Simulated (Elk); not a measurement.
# Cost against accuracy in the optics of BAs

Settings are changed, step by step, from a base run on BAs.

Calculated with Elk 11.2.3 (patched build); DFT, LDA, all-electron APW+lo, Dirac cores, scalar-relativistic bands, independent-particle optical response without local fields.

Report form: the programs' logs are mostly left out.

## 1. The starting structure

The structure is cubic, space group F-43m (No. 216). Conventional cell: a = 4.777 Å, b = 4.777 Å, c = 4.777 Å, α = 90.00°, β = 90.00°, γ = 90.00°. As has 4 B at 2.07 Å nearest. Nearest to B lie 4 As at 2.07 Å. Farther neighbours are not listed.

Structure file:

```cif
data_structure
_symmetry_space_group_name_H-M 'F-43m'
_symmetry_Int_Tables_number 216
_cell_length_a 4.7770
_cell_length_b 4.7770
_cell_length_c 4.7770
_cell_angle_alpha 90.000
_cell_angle_beta 90.000
_cell_angle_gamma 90.000
_cell_volume 109.01
loop_
_atom_site_label
_atom_site_type_symbol
_atom_site_symmetry_multiplicity
_atom_site_Wyckoff_symbol
_atom_site_fract_x
_atom_site_fract_y
_atom_site_fract_z
_atom_site_occupancy
As1 As 4 c 0.25000 0.25000 0.25000 1
B1 B 4 a 0.00000 0.00000 0.00000 1
```

## 2. Ground state

The self-consistent density comes first; it also tells whether there is a gap, which decides the occupations and the need for a Drude term.

This step: DFT, LDA, all-electron APW+lo, Dirac cores, scalar-relativistic bands, ground state (Elk 11.2.3 (patched build)).

elk.in reads:

```
tasks
  0
  120

xctype
  3

nempty
  12

lorbcnd
  .true.

rgkmax
  7.0

swidth
  0.0018375

maxscl
  100

epsengy
  1e-05

sppath
  './'

avec
  0.000000000000 4.513610848669 4.513610848669
  4.513610848669 0.000000000000 4.513610848669
  4.513610848669 4.513610848669 0.000000000000

atoms
  2
  'As.in'
  1
  0.750000000000 0.750000000000 0.750000000000   0.000 0.000 0.000
  'B.in'
  1
  0.000000000000 0.000000000000 0.000000000000   0.000 0.000 0.000

ngridk
  11 11 11
```

Launch:

```console
$ OMP_NUM_THREADS=4 elk
```

It took 15 s on 4 threads of Arm Neoverse V1, shared host; peak memory 0.08 GiB.

Read-outs, printed or worked out from the files:

- total energy: -2283 Ha
- Fermi energy: 8.196 eV
- DOS at the Fermi level: 2.78e-6 states/eV/cell
- gap on the k-mesh: 1.165 eV
- direct gap on the mesh: 3.257 eV

There is a gap, 1.16 eV on this mesh (points off the mesh can give less), so no carriers' term is needed.

## 3. Independent particles

With the density converged, the vertical transitions are summed over the zone.

This step: DFT, LDA, all-electron APW+lo, Dirac cores, scalar-relativistic bands, independent-particle optical response without local fields (Elk 11.2.3 (patched build)).

elk.in: that of step 2 with these lines changed.

```diff
@@ -1,4 +1,6 @@
 tasks
-  0
-  120
+  121
+
+optcomp
+  1 1
 
@@ -17,9 +19,7 @@
 swidth
-  0.0018375
+  0.0055124
 
-maxscl
-  100
-
-epsengy
-  1e-05
+wplot
+  400 100 0
+  0.0 0.58799
```

Launch:

```console
$ OMP_NUM_THREADS=4 elk
```

The job ended after 1.4 s (4 threads; peak memory 0.04 GiB).

Numbers from this step:

- electronic dielectric constant ε∞, mean over x, y and z (by symmetry where fewer were run): 10.23
- main peak of Im epsilon, first axis: 5.465 eV

The Im ε, E ∥ x has structure finer than the step of the table below, so its rows give means over 0.5 eV, whole bins alone (the curve runs from 0 to 16.0 eV). Peaks (eV: height): 5.48: 32.3, 6.60: 22.6.

Values under the direct gap are tails of Lorentzian lines. The Im ε, E ∥ x by photon energy; means over each step:

```tsv
photon energy (eV)	Im ε, E ∥ x
0.5	0.0500
1.0	0.107
1.5	0.182
2.0	0.297
2.5	0.517
3.0	1.32
3.5	4.70
4.0	10.7
4.5	13.3
5.0	19.8
5.5	27.4
6.0	15.7
6.5	18.6
7.0	13.2
7.5	7.74
8.0	4.63
8.5	3.60
9.0	3.59
9.5	3.88
10.0	2.72
10.5	1.85
11.0	1.49
11.5	1.35
12.0	1.68
12.5	1.26
13.0	1.11
13.5	1.02
14.0	0.973
14.5	0.925
15.0	0.738
15.5	0.576
```

## 4. RPA with local fields

Local fields let the induced charge screen the field inside the cell, which as a rule lowers ε, most along directions where the density is uneven.

This step: DFT, LDA, all-electron APW+lo, Dirac cores, scalar-relativistic bands, RPA, optical limit (Elk 11.2.3 (patched build)).

elk.in: that of step 3 with these lines changed.

```diff
@@ -1,3 +1,9 @@
 tasks
-  121
+  320
+
+fxctype
+  1
+
+gmaxrf
+  2.0
```

Launch:

```console
$ OMP_NUM_THREADS=4 elk
```

Wall time 91 s (4 threads); peak memory 0.05 GiB.

Numbers from this step:

```
electronic dielectric constant ε∞, mean over x, y and z (by symmetry where fewer were run) : 9.587
main peak of Im epsilon, first axis                                                        : 5.488 eV
```

The runs together. Table of Im ε by photon energy; read off at these points:

```tsv
photon energy (eV)	base run	RPA with local fields
0.00	0	-
0.50	0.0497	0.0454
1.00	0.106	0.0972
1.50	0.181	0.165
2.00	0.293	0.267
2.50	0.504	0.459
3.00	1.16	1.06
3.50	4.60	4.21
4.00	10.5	9.58
4.50	13.2	12.0
5.00	21.4	18.4
5.50	31.7	29.4
6.00	16.0	15.3
6.50	20.3	17.3
6.60	22.6	20.5
6.64	22.3	20.9
7.00	13.2	13.4
7.50	7.56	7.78
8.00	4.32	4.37
8.50	3.54	3.50
9.00	3.56	3.39
9.50	3.90	4.07
10.00	2.88	3.07
10.50	1.87	2.02
11.00	1.51	1.48
11.50	1.25	1.25
12.00	1.73	1.73
12.50	1.22	1.26
13.00	1.08	1.08
13.50	1.00	1.03
14.00	0.998	0.980
14.50	0.967	0.983
15.00	0.780	0.795
15.50	0.605	0.642
```

ε∞ goes from 10.2 to 9.59 and the main peak goes from 5.47 to 5.49 eV, at 6.6 times the base run's time with the bands' step included (this step alone took 91 s, against 1.4 s).

## 5. Bootstrap kernel

The bootstrap kernel takes its long-range strength from the dielectric function itself, with no typed parameter.

This step: DFT, LDA, all-electron APW+lo, Dirac cores, scalar-relativistic bands, linear-response TDDFT with the bootstrap kernel, optical limit (Elk 11.2.3 (patched build)).

elk.in: that of step 4 with these lines changed.

```diff
@@ -4,3 +4,3 @@
 fxctype
-  1
+  210
```

Launch:

```console
$ OMP_NUM_THREADS=4 elk
```

The job ended after 91 s (4 threads; peak memory 0.05 GiB; 5.9 min of CPU time).

Read-outs, printed or worked out from the files:

```
electronic dielectric constant ε∞, mean over x, y and z (by symmetry where fewer were run) : 10.38
main peak of Im epsilon, first axis                                                        : 5.381 eV
```

The Im ε has structure finer than the step of the table below, so its rows give means over 0.5 eV, whole bins alone (the curve runs from 0.0400 to 16.0 eV). Peaks (eV: height): RPA with local fields 5.48: 29.5, 6.64: 20.9; bootstrap kernel 5.40: 30.1, 6.60: 19.2.

The runs together. Im ε against photon energy; means over each step:

```tsv
photon energy (eV)	RPA with local fields	bootstrap kernel
0.5	0.0457	0.0546
1.0	0.0979	0.118
1.5	0.166	0.202
2.0	0.271	0.334
2.5	0.472	0.598
3.0	1.21	1.62
3.5	4.30	6.11
4.0	9.68	13.3
4.5	12.0	15.6
5.0	17.0	22.2
5.5	25.1	25.2
6.0	14.9	13.6
6.5	16.7	15.9
7.0	13.5	11.3
7.5	8.07	6.78
8.0	4.71	4.10
8.5	3.55	3.20
9.0	3.39	3.16
9.5	3.96	3.65
10.0	2.90	2.67
10.5	1.98	1.84
11.0	1.49	1.40
11.5	1.32	1.26
12.0	1.67	1.60
12.5	1.30	1.24
13.0	1.10	1.06
13.5	1.03	0.991
14.0	0.962	0.932
14.5	0.937	0.908
15.0	0.766	0.743
15.5	0.603	0.586
```

Against “RPA with local fields”: ε∞ goes from 9.59 to 10.4 and the main peak goes from 5.49 to 5.38 eV, at about the same cost with the bands' step included (this step alone took 91 s, against 91 s).

## 6. Ground state with PBE

The potential changes, so the ground state is converged anew from the last density.

This step: DFT, PBE, all-electron APW+lo, Dirac cores, scalar-relativistic bands, ground state (Elk 11.2.3 (patched build)).

elk.in: that of step 5 with these lines changed.

```diff
@@ -1,15 +1,7 @@
 tasks
-  320
-
-fxctype
-  210
-
-gmaxrf
-  2.0
-
-optcomp
-  1 1
+  1
+  120
 
 xctype
-  3
+  20
 
@@ -25,7 +17,9 @@
 swidth
-  0.0055124
+  0.0018375
 
-wplot
-  400 100 0
-  0.0 0.58799
+maxscl
+  100
+
+epsengy
+  1e-05
```

Launch:

```console
$ OMP_NUM_THREADS=4 elk
```

Run time: 16 s. Hardware: 4 threads; peak memory 0.08 GiB; 56 s of CPU time.

This step gave:

```
total energy           : -2286 Ha
Fermi energy           : 8.507 eV
DOS at the Fermi level : 1.62e-6 states/eV/cell
gap on the k-mesh      : 1.217 eV
direct gap on the mesh : 3.281 eV
```

With PBE the gap on the mesh is 1.22 eV, against 1.16 eV in the first ground state.

## 7. Functional PBE

Another local or semilocal functional on the same cell shows how much of the result is the choice of functional.

This step: DFT, PBE, all-electron APW+lo, Dirac cores, scalar-relativistic bands, independent-particle optical response without local fields (Elk 11.2.3 (patched build)).

elk.in: that of step 6 with these lines changed.

```diff
@@ -1,4 +1,6 @@
 tasks
-  1
-  120
+  121
+
+optcomp
+  1 1
 
@@ -17,9 +19,7 @@
 swidth
-  0.0018375
+  0.0055124
 
-maxscl
-  100
-
-epsengy
-  1e-05
+wplot
+  400 100 0
+  0.0 0.58799
```

Launch:

```console
$ OMP_NUM_THREADS=4 elk
```

Run time: 1.4 s. Hardware: 4 threads; peak memory 0.04 GiB; 5.6 s of CPU time.

Read-outs, printed or worked out from the files:

```
electronic dielectric constant ε∞, mean over x, y and z (by symmetry where fewer were run) : 10.09
main peak of Im epsilon, first axis                                                        : 5.528 eV
```

The Im ε has structure finer than the step of the table below, so its rows give means over 0.5 eV, whole bins alone (the curve runs from 0 to 16.0 eV). Peaks (eV: height): base run 5.48: 32.3, 6.60: 22.6; functional PBE 5.52: 31.8, 6.64: 22.1.

The runs together. Table of Im ε by photon energy; means over each step:

```tsv
photon energy (eV)	base run	functional PBE
0.5	0.0500	0.0482
1.0	0.107	0.103
1.5	0.182	0.175
2.0	0.297	0.283
2.5	0.517	0.488
3.0	1.32	1.20
3.5	4.70	4.22
4.0	10.7	10.1
4.5	13.3	13.1
5.0	19.8	18.4
5.5	27.4	27.6
6.0	15.7	16.3
6.5	18.6	17.8
7.0	13.2	14.0
7.5	7.74	8.10
8.0	4.63	4.77
8.5	3.60	3.71
9.0	3.59	3.45
9.5	3.88	4.02
10.0	2.72	2.79
10.5	1.85	1.94
11.0	1.49	1.52
11.5	1.35	1.34
12.0	1.68	1.69
12.5	1.26	1.32
13.0	1.11	1.12
13.5	1.02	1.04
14.0	0.973	0.966
14.5	0.925	0.905
15.0	0.738	0.771
15.5	0.576	0.591
```

ε∞ goes from 10.2 to 10.1 and the main peak goes from 5.47 to 5.53 eV, at about the same cost with the bands' step included (this step alone took 1.4 s, against 1.4 s).

## 8. Ground state with TB-mBJ

This step: DFT, mBJ, all-electron APW+lo, Dirac cores, scalar-relativistic bands, ground state (Elk 11.2.3 (patched build)).

elk.in: that of step 7 with these lines changed.

```diff
@@ -1,9 +1,10 @@
 tasks
-  121
-
-optcomp
-  1 1
+  1
+  120
 
 xctype
-  20
+  100 208 12
+
+metagga
+  .true.
 
@@ -19,7 +20,9 @@
 swidth
-  0.0055124
+  0.0018375
 
-wplot
-  400 100 0
-  0.0 0.58799
+maxscl
+  100
+
+epsengy
+  1e-05
```

Launch:

```console
$ OMP_NUM_THREADS=4 elk
```

The job ended after 37 s (4 threads; peak memory 0.14 GiB; 2.2 min of CPU time).

Read-outs, printed or worked out from the files:

| Quantity | Value |
| --- | --- |
| Fermi energy | 8.658 eV |
| DOS at the Fermi level | 5.52e-9 states/eV/cell |
| gap on the k-mesh | 1.795 eV |
| direct gap on the mesh | 3.831 eV |

With TB-mBJ the gap on the mesh is 1.79 eV, against 1.16 eV in the first ground state.

## 9. Functional TB-mBJ

TB-mBJ opens gaps towards measured values at semilocal cost, and tends to narrow the bands.

This step: DFT, mBJ, all-electron APW+lo, Dirac cores, scalar-relativistic bands, independent-particle optical response without local fields (Elk 11.2.3 (patched build)).

elk.in: that of step 8 with these lines changed.

```diff
@@ -1,4 +1,6 @@
 tasks
-  1
-  120
+  121
+
+optcomp
+  1 1
 
@@ -20,9 +22,7 @@
 swidth
-  0.0018375
+  0.0055124
 
-maxscl
-  100
-
-epsengy
-  1e-05
+wplot
+  400 100 0
+  0.0 0.58799
```

Launch:

```console
$ OMP_NUM_THREADS=4 elk
```

Elapsed: 1.5 s, on 4 threads; peak memory 0.04 GiB; 6 s of CPU time.

This step gave:

| Item | Value |
| --- | --- |
| electronic dielectric constant ε∞, mean over x, y and z (by symmetry where fewer were run) | 8.560 |
| main peak of Im epsilon, first axis | 5.992 eV |

TB-mBJ gaps from this build of Elk lie 0.1 to 0.25 eV off published all-electron values in test cases.

The Im ε has structure finer than the step of the table below, so its rows give means over 0.5 eV, whole bins alone (the curve runs from 0 to 16.0 eV). Peaks (eV: height): base run 5.48: 32.3, 6.60: 22.6; functional TB-mBJ 6.00: 28.8, 7.12: 21.5.

The runs together. Im ε against photon energy; means over each step:

```tsv
photon energy (eV)	base run	functional TB-mBJ
0.5	0.0500	0.0314
1.0	0.107	0.0661
1.5	0.182	0.108
2.0	0.297	0.166
2.5	0.517	0.253
3.0	1.32	0.415
3.5	4.70	0.909
4.0	10.7	3.12
4.5	13.3	7.98
5.0	19.8	11.5
5.5	27.4	16.8
6.0	15.7	24.8
6.5	18.6	15.1
7.0	13.2	18.1
7.5	7.74	12.2
8.0	4.63	7.49
8.5	3.60	4.53
9.0	3.59	3.67
9.5	3.88	3.83
10.0	2.72	3.90
10.5	1.85	2.89
11.0	1.49	2.02
11.5	1.35	1.47
12.0	1.68	1.48
12.5	1.26	1.75
13.0	1.11	1.31
13.5	1.02	1.17
14.0	0.973	1.08
14.5	0.925	0.817
15.0	0.738	0.852
15.5	0.576	0.801
```

ε∞ goes from 10.2 to 8.56 and the main peak goes from 5.47 to 5.99 eV, at 2.4 times the base run's time with the bands' step included (this step alone took 1.5 s, against 1.4 s).

## 10. RPA with local fields, TB-mBJ

The induced potential is part of this response.

This step: DFT, mBJ, all-electron APW+lo, Dirac cores, scalar-relativistic bands, RPA, optical limit (Elk 11.2.3 (patched build)).

elk.in: that of step 9 with these lines changed.

```diff
@@ -1,3 +1,9 @@
 tasks
-  121
+  320
+
+fxctype
+  1
+
+gmaxrf
+  2.0
```

Launch:

```console
$ OMP_NUM_THREADS=4 elk
```

Wall time 2.5 min (4 threads); peak memory 0.09 GiB; 9.8 min of CPU time.

This step gave:

```
electronic dielectric constant ε∞, mean over x, y and z (by symmetry where fewer were run) : 8.004
main peak of Im epsilon, first axis                                                        : 6.021 eV
```

TB-mBJ gaps from this build of Elk lie 0.1 to 0.25 eV off published all-electron values in test cases.

The runs together. Im ε against photon energy; read off at these points:

```tsv
photon energy (eV)	functional TB-mBJ	RPA with local fields, TB-mBJ
0.00	0	-
0.50	0.0313	0.0284
1.00	0.0658	0.0597
1.50	0.108	0.0978
2.00	0.164	0.149
2.50	0.251	0.227
3.00	0.406	0.367
3.50	0.825	0.745
4.00	2.87	2.59
4.50	8.18	7.36
5.00	12.5	11.3
5.50	17.5	14.9
6.00	28.8	25.8
6.50	15.0	14.2
7.00	19.7	16.8
7.12	21.5	19.9
7.16	20.8	20.0
7.50	12.4	12.7
8.00	7.47	7.47
8.50	4.15	4.20
9.00	3.87	3.75
9.50	3.92	3.60
10.00	4.10	4.39
10.50	3.11	3.20
11.00	1.94	2.08
11.50	1.37	1.45
12.00	1.49	1.43
12.50	1.82	1.80
13.00	1.28	1.28
13.50	1.12	1.11
14.00	1.03	1.06
14.50	0.817	0.860
15.00	0.876	0.869
15.50	0.828	0.840
```

Against “functional TB-mBJ”: ε∞ goes from 8.56 to 8.00 and the main peak goes from 5.99 to 6.02 eV, at 4.8 times that run's time with the bands' step included (this step alone took 2.5 min, against 1.5 s).

## 11. Bootstrap kernel, TB-mBJ

This step: DFT, mBJ, all-electron APW+lo, Dirac cores, scalar-relativistic bands, linear-response TDDFT with the bootstrap kernel, optical limit (Elk 11.2.3 (patched build)).

elk.in: that of step 10 with these lines changed.

```diff
@@ -4,3 +4,3 @@
 fxctype
-  1
+  210
```

Launch:

```console
$ OMP_NUM_THREADS=4 elk
```

Run time: 2.5 min. Hardware: 4 threads; peak memory 0.09 GiB.

Numbers from this step:

* electronic dielectric constant ε∞, mean over x, y and z (by symmetry where fewer were run): 8.771
* main peak of Im epsilon, first axis: 5.886 eV

TB-mBJ gaps from this build of Elk lie 0.1 to 0.25 eV off published all-electron values in test cases.

The Im ε has structure finer than the step of the table below, so its rows give means over 0.5 eV, whole bins alone (the curve runs from 0.0400 to 16.0 eV). Peaks (eV: height): RPA with local fields, TB-mBJ 6.04: 25.8, 7.16: 20.0; bootstrap kernel, TB-mBJ 5.88: 27.3, 7.08: 17.7.

The runs together. Table of Im ε by photon energy; means over each step:

```tsv
photon energy (eV)	RPA with local fields, TB-mBJ	bootstrap kernel, TB-mBJ
0.5	0.0285	0.0352
1.0	0.0600	0.0744
1.5	0.0983	0.123
2.0	0.150	0.190
2.5	0.229	0.297
3.0	0.375	0.501
3.5	0.821	1.17
4.0	2.82	4.37
4.5	7.17	11.1
5.0	10.3	14.9
5.5	14.4	20.5
6.0	22.3	23.0
6.5	14.1	12.8
7.0	16.3	15.1
7.5	12.6	9.83
8.0	7.69	6.20
8.5	4.60	3.83
9.0	3.56	3.13
9.5	3.57	3.27
10.0	4.02	3.58
10.5	2.97	2.67
11.0	2.13	1.92
11.5	1.50	1.38
12.0	1.41	1.32
12.5	1.74	1.64
13.0	1.34	1.26
13.5	1.17	1.11
14.0	1.11	1.05
14.5	0.858	0.816
15.0	0.859	0.825
15.5	0.825	0.790
```

Against “RPA with local fields, TB-mBJ”: ε∞ goes from 8.00 to 8.77 and the main peak goes from 6.02 to 5.89 eV, at about the same cost with the bands' step included (this step alone took 2.5 min, against 2.5 min).

## 12. Ground state with TB-mBJ and spin-orbit coupling

This step: DFT, mBJ, all-electron APW+lo, Dirac cores, scalar-relativistic bands with second-variational spin-orbit coupling, ground state (Elk 11.2.3 (patched build)).

elk.in: that of step 11 with these lines changed.

```diff
@@ -1,12 +1,4 @@
 tasks
-  320
-
-fxctype
-  210
-
-gmaxrf
-  2.0
-
-optcomp
-  1 1
+  1
+  120
 
@@ -27,8 +19,16 @@
 
+spinorb
+  .true.
+
+cmagz
+  .true.
+
 swidth
-  0.0055124
+  0.0018375
 
-wplot
-  400 100 0
-  0.0 0.58799
+maxscl
+  100
+
+epsengy
+  1e-05
```

Launch:

```console
$ OMP_NUM_THREADS=4 elk
```

Wall time 38 s (4 threads); peak memory 0.33 GiB.

This step gave:

```
Fermi energy           : 8.684 eV
DOS at the Fermi level : 7.93e-9 states/eV/cell
gap on the k-mesh      : 1.734 eV
direct gap on the mesh : 3.648 eV
total moment           : -6.24e-21 μB
```

With TB-mBJ and spin-orbit coupling the gap on the mesh is 1.73 eV, against 1.16 eV in the first ground state.

## 13. Spin-orbit coupling, TB-mBJ

Does spin-orbit coupling matter here? It needs spinor wave functions, so it costs several times more.

This step: DFT, mBJ, all-electron APW+lo, Dirac cores, scalar-relativistic bands with second-variational spin-orbit coupling, independent-particle optical response without local fields (Elk 11.2.3 (patched build)).

elk.in: that of step 12 with these lines changed.

```diff
@@ -1,4 +1,6 @@
 tasks
-  1
-  120
+  121
+
+optcomp
+  1 1
 
@@ -26,9 +28,7 @@
 swidth
-  0.0018375
+  0.0055124
 
-maxscl
-  100
-
-epsengy
-  1e-05
+wplot
+  400 100 0
+  0.0 0.58799
```

Launch:

```console
$ OMP_NUM_THREADS=4 elk
```

Run time: 5.2 s. Hardware: 4 threads; peak memory 0.04 GiB; 21 s of CPU time.

Read-outs, printed or worked out from the files:

- electronic dielectric constant ε∞, mean over x, y and z (by symmetry where fewer were run): 8.563
- main peak of Im epsilon, first axis: 5.994 eV

TB-mBJ gaps from this build of Elk lie 0.1 to 0.25 eV off published all-electron values in test cases.

The Im ε has structure finer than the step of the table below, so its rows give means over 0.5 eV, whole bins alone (the curve runs from 0 to 16.0 eV). Peaks (eV: height): functional TB-mBJ 6.00: 28.8, 7.12: 21.5; spin-orbit coupling, TB-mBJ 6.00: 28.6, 7.12: 21.1.

The runs together. Table of Im ε by photon energy; means over each step:

```tsv
photon energy (eV)	functional TB-mBJ	spin-orbit coupling, TB-mBJ
0.5	0.0314	0.0315
1.0	0.0661	0.0662
1.5	0.108	0.109
2.0	0.166	0.166
2.5	0.253	0.255
3.0	0.415	0.421
3.5	0.909	0.966
4.0	3.12	3.20
4.5	7.98	7.87
5.0	11.5	11.5
5.5	16.8	16.8
6.0	24.8	24.8
6.5	15.1	15.1
7.0	18.1	18.0
7.5	12.2	12.2
8.0	7.49	7.46
8.5	4.53	4.60
9.0	3.67	3.70
9.5	3.83	3.84
10.0	3.90	3.87
10.5	2.89	2.88
11.0	2.02	2.04
11.5	1.47	1.47
12.0	1.48	1.49
12.5	1.75	1.73
13.0	1.31	1.31
13.5	1.17	1.18
14.0	1.08	1.08
14.5	0.817	0.819
15.0	0.852	0.847
15.5	0.801	0.802
```

Against “functional TB-mBJ”: ε∞ stays at 8.56 and the main peak stays at 5.99 eV, at about the same cost with the bands' step included (this step alone took 5.2 s, against 1.5 s).

## 14. Runs side by side

Times include the step that made the bands; memory is that of the last step alone.

Times are for 4 threads of Arm Neoverse V1, shared host. The runs compared:

```tsv
no.	run	electronic dielectric constant ε∞, mean over x, y and z (by symmetry where fewer were run)	main peak of Im epsilon, first axis (eV)	time	memory (GiB)
1	independent particles	10.23	5.465	16 s	0.04
2	RPA with local fields	9.587	5.488	1.8 min	0.05
3	bootstrap kernel	10.38	5.381	1.8 min	0.05
4	functional PBE	10.09	5.528	17 s	0.04
5	functional TB-mBJ	8.560	5.992	39 s	0.04
6	RPA with local fields, TB-mBJ	8.004	6.021	3.1 min	0.09
7	bootstrap kernel, TB-mBJ	8.771	5.886	3.1 min	0.09
8	spin-orbit coupling, TB-mBJ	8.563	5.994	44 s	0.04
```

## 15. Results

```json
{
 "electronic dielectric constant ε∞, mean over x, y and z (by symmetry where fewer were run) (independent particles)": "10.2",
 "main peak of Im epsilon, first axis": "5.47 eV"
}
```

ε∞ moves most in “RPA with local fields, TB-mBJ” (-22 %), “functional TB-mBJ” (-16 %) and “bootstrap kernel, TB-mBJ, local fields included” (-14 %). It changes by under 1 % in “spin-orbit coupling, TB-mBJ, against functional TB-mBJ”. On the mesh the gap is 1.16 eV and the least direct gap 3.26 eV, so on this mesh the band edges lie at different points. With PBE the gap on the mesh is 1.22 eV, against 1.16 eV in the first ground state. With TB-mBJ the gap on the mesh is 1.79 eV, against 1.16 eV in the first ground state. With TB-mBJ and spin-orbit coupling the gap on the mesh is 1.73 eV, against 1.16 eV in the first ground state. Across the runs of step 14 the electronic dielectric constant ε∞, mean over x, y and z (by symmetry where fewer were run) runs from 8.00 (RPA with local fields, TB-mBJ) to 10.4 (bootstrap kernel), while the wall time spans a factor of 12. In the base spectrum excitons and phonon-assisted transitions are missing, and so are local fields; LDA gaps are as a rule too small, which pulls the onset down and ε∞ up. Long-range and bootstrap kernels model the attraction of electron and hole only roughly. The sum runs over mesh points, so small or evenly spaced maxima can still be ripples of the mesh.

[Machine, clock and banner lines and Python warnings are left out of the logs.]

[Logs are printed without paths, hosts, clocks, repeated set-up lines and the standing remarks that a program may print on its own settings, such as how far it seeks lower states.]

[Hosts, paths, dates, database ids (printed as entryN), source tags and the programs' standing remarks are cut or masked in the printed files.]
